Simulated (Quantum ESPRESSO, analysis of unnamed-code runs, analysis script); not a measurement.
Records of electronic-structure calculations.

## Al2O3 (R-3c):Zn_Al, transition levels from a 80-atom cell (Quantum ESPRESSO)

The cell holds 80 atoms: 31 Al, 1 Zn and 48 O. Its edges and angles: a = 10.292 Å, b = 10.292 Å, c = 10.292 Å, α = 55.4°, β = 55.4°, γ = 55.4°. It derives from Al2O3 (space group R-3c). Nearest the centre at fractional (0.426, 0.426, 0.426): Zn2 at 0.09 Å, O49 at 1.98 Å, O26 at 1.98 Å, O20 at 1.98 Å, O47 at 2.06 Å, O18 at 2.06 Å, O25 at 2.06 Å, Al1 at 2.63 Å.

| Quantity | Value |
| --- | --- |
| method | Quantum ESPRESSO plane-wave DFT, PBEsol, GBRV 1.5 PBEsol potentials; relaxation of all atoms of a defect supercell (and 2 further levels or steps) |
| program | Quantum ESPRESSO 7.5 and analysis script |
| settings of one run | k points one point (1/4, 1/4, 1/4), cutoff 544.228 eV, 205 bands, valence Al: 3.0, Zn: 20.0, O: 6.0 e, potential kinds Al: us, Zn: us, O: us, pp set GBRV 1.5 PBEsol, ecut scale 0.9, cell from relaxed with Quantum ESPRESSO at this level in an earlier run |
| cost | 2 runs, 17 min in all on 4 MPI ranks of Arm Neoverse V2, shared host (the runs of this entry) |
| notes | The program’s warnings: the system is metallic, specify occupations. Keep in mind: one k-point off the zone centre stands for the whole zone; PBEsol makes the gap too small and tends to spread out bound carriers. |
| gap of the host | 5.99 eV |
| level (0/minus 1) | 0.77 eV above the valence top |
| formation energy at charge 0, Fermi level at the valence top, the exchanged atoms from their elements | 6.16 eV |
| formation energy at charge minus 1, Fermi level at the valence top, the exchanged atoms from their elements | 6.93 eV |

With Quantum ESPRESSO, Zn_Al has (0/−1) at 0.77 eV above the valence top, in a gap of 5.99 eV (charges −1 to 0 were run). The largest correction, 0.132 eV at charge −1, is 0.227 eV from the point charge and -0.095 eV from the shift.

[Hosts, paths, dates, database ids (printed as entryN), source tags and the programs' standing remarks are cut or masked in the printed files.]
